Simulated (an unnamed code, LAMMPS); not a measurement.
# Local environments in amorphous Hg30S30 (60 atoms)

Density of this cell: 7.35 g/cm³. The cell holds 60 atoms: 30 Hg and 30 S. Cell: a = 11.639 Å, b = 11.639 Å, c = 11.639 Å, α = 90.0°, β = 90.0°, γ = 90.0°. 60 atoms (30 Hg, 30 S) placed at random at 7.35 g/cm³, melted at 2500 K for 10 ps at fixed volume with the Stillinger-Weber II-VI potential (Zhou et al., Phys. Rev. B 88, 085309 (2013)). Quenched from 2500 K to 300 K at 5 K/ps and fixed volume, held 5 ps, then minimised at fixed cell.

Computed with the unnamed code: Kohn-Sham DFT, PBE, PAW (set soft_2, large core), plane waves; cutoff 420 eV, Γ point, gaussian smearing of 0.025 eV. Geometry: the geometry as built.

The whole cell was solved; only parts of it are printed.

A closer look about S59, which bears the longest force: 45 atoms, nearest first, numbered in the order of the input, with positions taken from that point.

```tsv
atom	x	y	z	distance (Å)	bonds	Fx	Fy	Fz (eV/Å)
S59	0.00	0.00	0.00	0.00	2	0.06	0.13	1.30
Hg17	1.38	2.02	-0.72	2.55	3	0.03	-0.03	0.30
Hg20	-2.50	0.57	-0.21	2.57	4	0.19	0.61	-0.25
S46	-0.14	0.47	2.85	2.89	2	-0.20	-0.28	-1.24
S31	1.31	-2.61	-0.38	2.95	3	-0.01	-0.52	0.16
Hg15	-1.75	-1.64	2.99	3.83	4	0.15	-0.02	-0.20
S43	-2.40	3.11	0.38	3.94	3	-0.45	-0.37	-0.46
S56	3.72	0.90	-1.14	3.99	3	-0.50	0.97	-0.53
Hg22	0.86	-2.53	-2.98	4.00	3	-0.05	0.13	0.22
Hg11	2.46	0.47	3.15	4.03	4	-0.17	-0.13	-0.40
S32	-3.68	-1.27	1.29	4.10	4	0.33	-0.35	0.33
S57	-1.80	-2.59	-2.87	4.27	2	1.02	-0.03	-0.16
S36	-3.65	-0.40	-2.31	4.33	3	-0.36	-0.01	-0.18
S55	4.07	-0.55	1.45	4.35	3	0.39	0.09	0.16
S33	0.73	4.48	0.62	4.58	3	0.26	0.10	0.38
Hg24	-0.03	-4.62	0.55	4.65	4	0.34	0.06	-0.31
S53	-0.81	3.51	3.03	4.70	3	-0.08	0.45	0.58
Hg19	3.55	-3.00	0.90	4.73	4	-0.24	0.10	-0.02
S45	3.52	-1.68	-2.71	4.75	3	-0.33	-0.51	-1.05
S52	0.23	4.15	-2.46	4.83	3	0.40	0.40	0.17
S44	-0.57	-3.92	2.94	4.94	4	0.06	0.45	0.16
Hg9	0.02	-0.28	-5.10	5.11	3	-0.35	0.10	-0.28
S49	-2.15	-4.61	-0.84	5.16	3	-0.25	0.00	-0.73
Hg27	3.12	2.02	-3.72	5.26	3	-0.22	-0.26	0.28
Hg12	-2.51	1.74	4.29	5.27	3	0.59	0.31	-0.18
S35	0.65	2.22	-4.76	5.29	4	0.50	-0.62	0.52
Hg26	-2.28	4.61	-1.70	5.42	3	-0.06	-0.13	0.49
S40	1.88	-1.22	5.05	5.53	4	0.14	-0.49	-0.10
Hg18	-4.00	-3.80	0.69	5.56	4	0.07	0.04	0.00
S34	3.17	2.91	3.60	5.61	4	0.10	-0.15	0.03
Hg25	-1.92	3.09	-4.59	5.86	2	-0.30	-0.56	-0.20
Hg21	3.04	4.69	1.75	5.86	4	-0.29	-0.17	-0.17
Hg5	1.56	-3.68	4.29	5.87	4	-0.07	0.27	0.31
S47	-2.27	-0.78	5.38	5.89	4	0.59	-0.02	0.49
Hg13	2.86	4.81	-1.89	5.91	3	-0.20	0.14	-0.22
Hg8	-5.71	-1.20	-0.96	5.92	2	-0.10	-0.23	-0.23
Hg8	5.92	-1.20	-0.96	6.12	2	-0.10	-0.23	-0.23
Hg29	-5.46	-0.31	2.88	6.18	4	-0.54	-0.37	0.42
Hg4	-4.62	3.86	1.42	6.18	4	0.18	-0.21	-0.45
Hg23	1.12	3.69	4.85	6.20	4	-0.61	0.23	-0.36
S48	-4.83	2.13	3.31	6.23	4	0.26	0.14	-0.01
Hg2	-4.27	0.84	-4.52	6.28	3	-0.26	-0.23	-0.01
Hg3	5.65	2.61	-1.46	6.39	3	-0.22	-0.02	0.39
Hg28	3.87	-0.71	-5.08	6.42	3	0.84	-0.53	0.06
S51	3.45	-4.65	2.87	6.46	4	0.42	-0.09	-0.04
```

The column of bonds counts only the pairs Hg-S within 2.98 Å; other neighbours, such as metal atoms beside each other in a compound, aren't counted, and periodic images can show an atom twice.

Local excerpt of 34 atoms (numbers count through the whole input) about S44, picked at random; x, y, z are measured from there.

```tsv
atom	x	y	z	distance (Å)	bonds	Fx	Fy	Fz (eV/Å)
S44	0.00	0.00	0.00	0.00	4	0.06	0.45	0.16
Hg5	2.14	0.24	1.35	2.54	4	-0.07	0.27	0.31
Hg24	0.54	-0.70	-2.39	2.55	4	0.34	0.06	-0.31
Hg14	-1.38	-1.98	0.84	2.55	4	0.29	-0.66	-0.08
Hg15	-1.17	2.28	0.05	2.57	4	0.15	-0.02	-0.20
S54	-3.58	-1.63	-0.39	3.95	4	-0.20	0.14	0.07
S31	1.89	1.31	-3.32	4.04	3	-0.01	-0.52	0.16
S51	4.02	-0.73	-0.07	4.09	4	0.42	-0.09	-0.04
Hg18	-3.43	0.12	-2.26	4.11	4	0.07	0.04	0.00
Hg7	-2.05	0.67	3.53	4.14	4	-0.34	0.30	0.10
S58	2.33	-1.77	2.94	4.14	3	0.15	0.28	0.30
S49	-1.57	-0.69	-3.78	4.16	3	-0.25	0.00	-0.73
S33	1.30	-3.24	-2.32	4.19	3	0.26	0.10	0.38
S53	-0.24	-4.21	0.09	4.22	3	-0.08	0.45	0.58
S40	2.46	2.71	2.11	4.22	4	0.14	-0.49	-0.10
S50	-1.66	-2.03	3.38	4.28	5	-0.22	0.19	-0.13
S47	-1.69	3.15	2.44	4.33	4	0.59	-0.02	0.49
S32	-3.10	2.66	-1.65	4.41	4	0.33	-0.35	0.33
S46	0.43	4.39	-0.09	4.42	2	-0.20	-0.28	-1.24
Hg19	4.12	0.92	-2.04	4.69	4	-0.24	0.10	-0.02
Hg23	1.70	-4.02	1.90	4.76	4	-0.61	0.23	-0.36
Hg21	3.62	-3.02	-1.19	4.86	4	-0.29	-0.17	-0.17
S59	0.57	3.92	-2.94	4.94	2	0.06	0.13	1.30
Hg16	0.52	-1.48	4.68	4.94	3	0.28	0.07	0.02
Hg9	0.59	3.65	3.59	5.15	3	-0.35	0.10	-0.28
Hg11	3.04	4.39	0.21	5.34	4	-0.17	-0.13	-0.40
S43	-1.82	-4.61	-2.56	5.58	3	-0.45	-0.37	-0.46
S39	-4.59	0.12	3.35	5.68	4	-0.08	-0.48	0.11
Hg10	-5.45	-1.20	1.27	5.72	3	-0.13	0.39	0.35
Hg4	-4.04	-3.86	-1.52	5.79	4	0.18	-0.21	-0.45
Hg20	-1.92	4.49	-3.15	5.81	4	0.19	0.61	-0.25
Hg26	-1.71	-3.10	-4.64	5.83	3	-0.06	-0.13	0.49
S55	4.64	3.37	-1.50	5.93	3	0.39	0.09	0.16
Hg22	1.44	1.39	5.72	6.06	3	-0.05	0.13	0.22
```

The column of bonds counts only the pairs Hg-S within 2.98 Å; other neighbours, such as metal atoms beside each other in a compound, aren't counted, and periodic images can show an atom twice.

Length of the force by element:

```tsv
element	coordination	atoms	mean length of the force (eV/Å)	spread	least	most
Hg	all	30	0.476	0.190	0.0796	0.999
S	all	30	0.661	0.314	0.186	1.31
```

The quench rate of 5 K/ps is many orders above laboratory rates, so the cell is likely richer in defects and strain than a real sample. The network of bonds at the start is that of the classical potential that made the cell, and needn't be the one that DFT or experiment would give. Only the Γ point is sampled, in a cell whose shortest periodic width is 12 Å.

Measured cost: 18 s on 4 threads of Arm Neoverse V1, shared host (unnamed code, SCF, PBE, HgS, 60 atoms, k-mesh 1×1×1, cutoff 420 eV).

[Logs are printed without paths, hosts, clocks, repeated set-up lines and the standing remarks that a program may print on its own settings, such as how far it seeks lower states.]

[Hosts, paths, dates, database ids (printed as entryN), source tags and the programs' standing remarks are cut or masked in the printed files.]
